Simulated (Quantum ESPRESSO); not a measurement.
## TlBr (Pm-3m): from Born charge to LO-TO splitting

How high does the longitudinal optical mode of TlBr (Pm-3m) lie, given the transverse one, the Born charge and ε∞?

Program: Quantum ESPRESSO 7.5. Level of theory: DFT LDA, scalar-relativistic, plane waves, PseudoDojo norm-conserving pseudopotentials. Results are calculated unless marked as measured.

### 1. The relaxed structure

Symmetry: Pm-3m, No. 221, cubic system. The conventional cell has a = 3.839 Å, b = 3.839 Å, c = 3.839 Å, α = 90.00°, β = 90.00°, γ = 90.00°. Nearest to Tl lie 8 Br at 3.32 Å. Br has 8 Tl at 3.32 Å nearest. Farther neighbours and most contacts between anions are not listed.

This is the cell after its relaxation at this level of theory, not the database cell from which that began.

### 2. What the response run gave

A linear-response run on the relaxed cell, with the response to an electric field; only its zone-centre results are used. Cutoff 62 Ry, k mesh 6×6×6.

Log:

```text
[banners, grids, parts of the stress and lines that vanish by symmetry left out]
Program PHONON v.7.5
     Reading xml data from directory:

[...]
Exchange-correlation= PW
                           (   1   4   0   0   0   0   0)
[...]
kinetic-energy cut-off    =      62.0000  Ry
     charge density cut-off    =     248.0000  Ry
     convergence threshold     =      1.0E-18
[...]
Exchange-correlation= PW
                           (   1   4   0   0   0   0   0)
[...]
q = (   0.0000000   0.0000000   0.0000000 )
     49 Sym.Ops. (with q -> -q+G )
     G cutoff =  330.5469  (  25269 G-vectors)     FFT grid: ( 40, 40, 40)
     number of k points=    20
[...]
Mode symmetry, O_h (m-3m)  point group:
[...]
Dielectric constant
[...]
End of electric fields calculation
          Dielectric constant in cartesian axis
          (       7.764212132       0.000000000       0.000000000 )
          (       0.000000000       7.764212132       0.000000000 )
          (       0.000000000       0.000000000       7.764212132 )
          Effective charges (d Force / dE) in cartesian axis without acoustic sum rule applied (asr)
           atom    1  Tl    Mean Z*:        2.18682
      Ex  (        2.18682        0.00000        0.00000 )
      Ey  (        0.00000        2.18682        0.00000 )
      Ez  (        0.00000        0.00000        2.18682 )
           atom    2  Br    Mean Z*:       -2.23149
      Ex  (       -2.23149        0.00000        0.00000 )
      Ey  (        0.00000       -2.23149        0.00000 )
      Ez  (        0.00000        0.00000       -2.23149 )
          Effective charges Sum: Mean:       -0.04467
[...]
Effective charges (d Force / dE) in cartesian axis with asr applied:
           atom    1  Tl    Mean Z*:        2.20916
[...]
atom    2  Br    Mean Z*:       -2.20916
[...]
Representation #   1 modes #   1   2   3
[...]
End of self-consistent calculation
     Convergence has been achieved
     Representation #   2 modes #   4   5   6
[...]
End of self-consistent calculation
     Convergence has been achieved
[...]
Dielectric constant in cartesian axis
          (       7.764212132       0.000000000       0.000000000 )
          (       0.000000000       7.764212132       0.000000000 )
          (       0.000000000       0.000000000       7.764212132 )
          Effective charges (d Force / dE) in cartesian axis without acoustic sum rule applied (asr)
           atom    1  Tl    Mean Z*:        2.18682
      Ex  (        2.18682        0.00000        0.00000 )
      Ey  (        0.00000        2.18682        0.00000 )
      Ez  (        0.00000        0.00000        2.18682 )
           atom    2  Br    Mean Z*:       -2.23149
      Ex  (       -2.23149        0.00000        0.00000 )
      Ey  (        0.00000       -2.23149        0.00000 )
      Ez  (        0.00000        0.00000       -2.23149 )
          Effective charges Sum: Mean:       -0.04467
[...]
Effective charges (d Force / dE) in cartesian axis with asr applied:
           atom    1  Tl    Mean Z*:        2.20916
[...]
atom    2  Br    Mean Z*:       -2.20916
[...]
q = (    0.000000000   0.000000000   0.000000000 )
[...]
freq (    1) =      -0.043288 [THz] =      -1.443934 [cm-1]
     freq (    2) =      -0.043288 [THz] =      -1.443934 [cm-1]
     freq (    3) =      -0.043288 [THz] =      -1.443934 [cm-1]
     freq (    4) =       1.413856 [THz] =      47.161171 [cm-1]
     freq (    5) =       1.413856 [THz] =      47.161171 [cm-1]
     freq (    6) =       1.413856 [THz] =      47.161171 [cm-1]
[...]
Mode symmetry, O_h (m-3m)  point group:
     freq (   1-   3) =         -1.4  [cm-1]   --> T_1u G_15  G_4- I
     freq (   4-   6) =         47.2  [cm-1]   --> T_1u G_15  G_4- I

   JOB DONE.
```

```
                       quantity    value
             cell volume Ω (Å³)   56.561
                 mass of Tl (u)  204.380
                 mass of Br (u)   79.904
     Born charge of Tl, raw (e)    2.187
     Born charge of Br, raw (e)   -2.232
                             ε∞    7.764
ω(TO) after the sum rule (cm⁻¹)     47.2
```

### 3. The calculation

The charges must sum to zero over the cell; taking off their mean, -0.022 e, leaves Z* = 2.209 e on Tl. In the polar mode Tl moves against Br, so the reduced mass is μ = 204.38 × 79.90 / 284.28 = 57.445 u.

A longitudinal wave builds up a field that adds to the restoring force: ω(LO)² = ω(TO)² + 4π Z*² / (μ Ω ε∞), in Hartree atomic units. With μ = 104716 electron masses and Ω = 381.69 bohr³ the second term is 1.9762e-07 Ha², or 9519 cm⁻² (1 Ha = 219474.6 cm⁻¹).

So ω(LO) = √(2225 + 9519) = 108.4 cm⁻¹, and by the Lyddane-Sachs-Teller relation ε₀ = ε∞ (ω(LO)/ω(TO))² = 40.98.

### 4. Check against the program

The analysis program adds the same non-analytic term to the full matrix, here for q along (1 0 0).

Log:

```text
[banner, memory and clock lines left out]
Program DYNMAT v.7.5

     Reading Dynamical Matrix from file g.dyn
     ...Force constants read
     ...epsilon and Z* read

     Polarizability (A^3 units)
     multiply by 0.307244 for Clausius-Mossotti correction
        30.445460    0.000000    0.000000
         0.000000   30.445460    0.000000
         0.000000    0.000000   30.445460

     IR activities are in (D/A)^2/amu units

# mode   [cm-1]    [THz]      IR
    1     -0.00   -0.0000    0.0000
    2     -0.00   -0.0000    0.0000
    3     -0.00   -0.0000    0.0000
    4     47.17    1.4142    1.9601
    5     47.17    1.4142    1.9601
    6    108.37    3.2489    1.9601
```

ε₀ comes from the program's run without a direction of q.

```
    quantity  by hand  program
ω(LO) (cm⁻¹)    108.4    108.4
          ε₀    40.98    40.98
```

### 5. What came out

| Quantity | Value |
| --- | --- |
| TO mode | 47.17 cm⁻¹ |
| LO mode | 108.4 cm⁻¹ |
| static dielectric constant | 40.98 |

The LO mode of TlBr (Pm-3m) lies at 108 cm⁻¹, 61 cm⁻¹ above the TO mode; the formula meets the program within 0.1 cm⁻¹, as it must for a cubic crystal with one polar mode. ω(LO)² − ω(TO)² goes with Z*²/ε∞: an error of 5 % in ε∞ would move the LO mode by 2.1 cm⁻¹, and semilocal functionals tend to overestimate ε∞. The raw charges miss their sum by 0.045 e, a sign that the k mesh is short for the field response, so ε∞ may be some per cent too high. These are harmonic values at zero temperature, at the volume of this functional, for the structure held cubic; stability elsewhere in the zone is no part of this calculation.

Measured cost of this study's runs, whether or not they are used above (LDA, TlBr, 2 atoms, k-mesh 6×6×6, cutoff 62 Ry), on shared hosts:

| program | run | hardware | runs | wall time |
| --- | --- | --- | --- | --- |
| Quantum ESPRESSO's pw.x | SCF | 4 MPI ranks of Intel Xeon at 2.70GHz | 1 | 5.9 s |
| Quantum ESPRESSO's ph.x | phonons by linear response | 4 MPI ranks of Intel Xeon at 2.70GHz | 1 | 81 s |
| Quantum ESPRESSO's dynmat.x | zone-centre modes, IR and Raman | 1 thread of Intel Xeon at 2.70GHz | 2 | 0.73 s each |

Each time is that of one step. Some steps read the files of earlier runs, which need not all be listed here.

[Host names and launcher messages were left out of these logs when they were recorded.]

[Logs are printed without paths, hosts, clocks, repeated set-up lines and the standing remarks that a program may print on its own settings, such as how far it seeks lower states.]

[Hosts, paths, dates, database ids (printed as entryN), source tags and the programs' standing remarks are cut or masked in the printed files.]
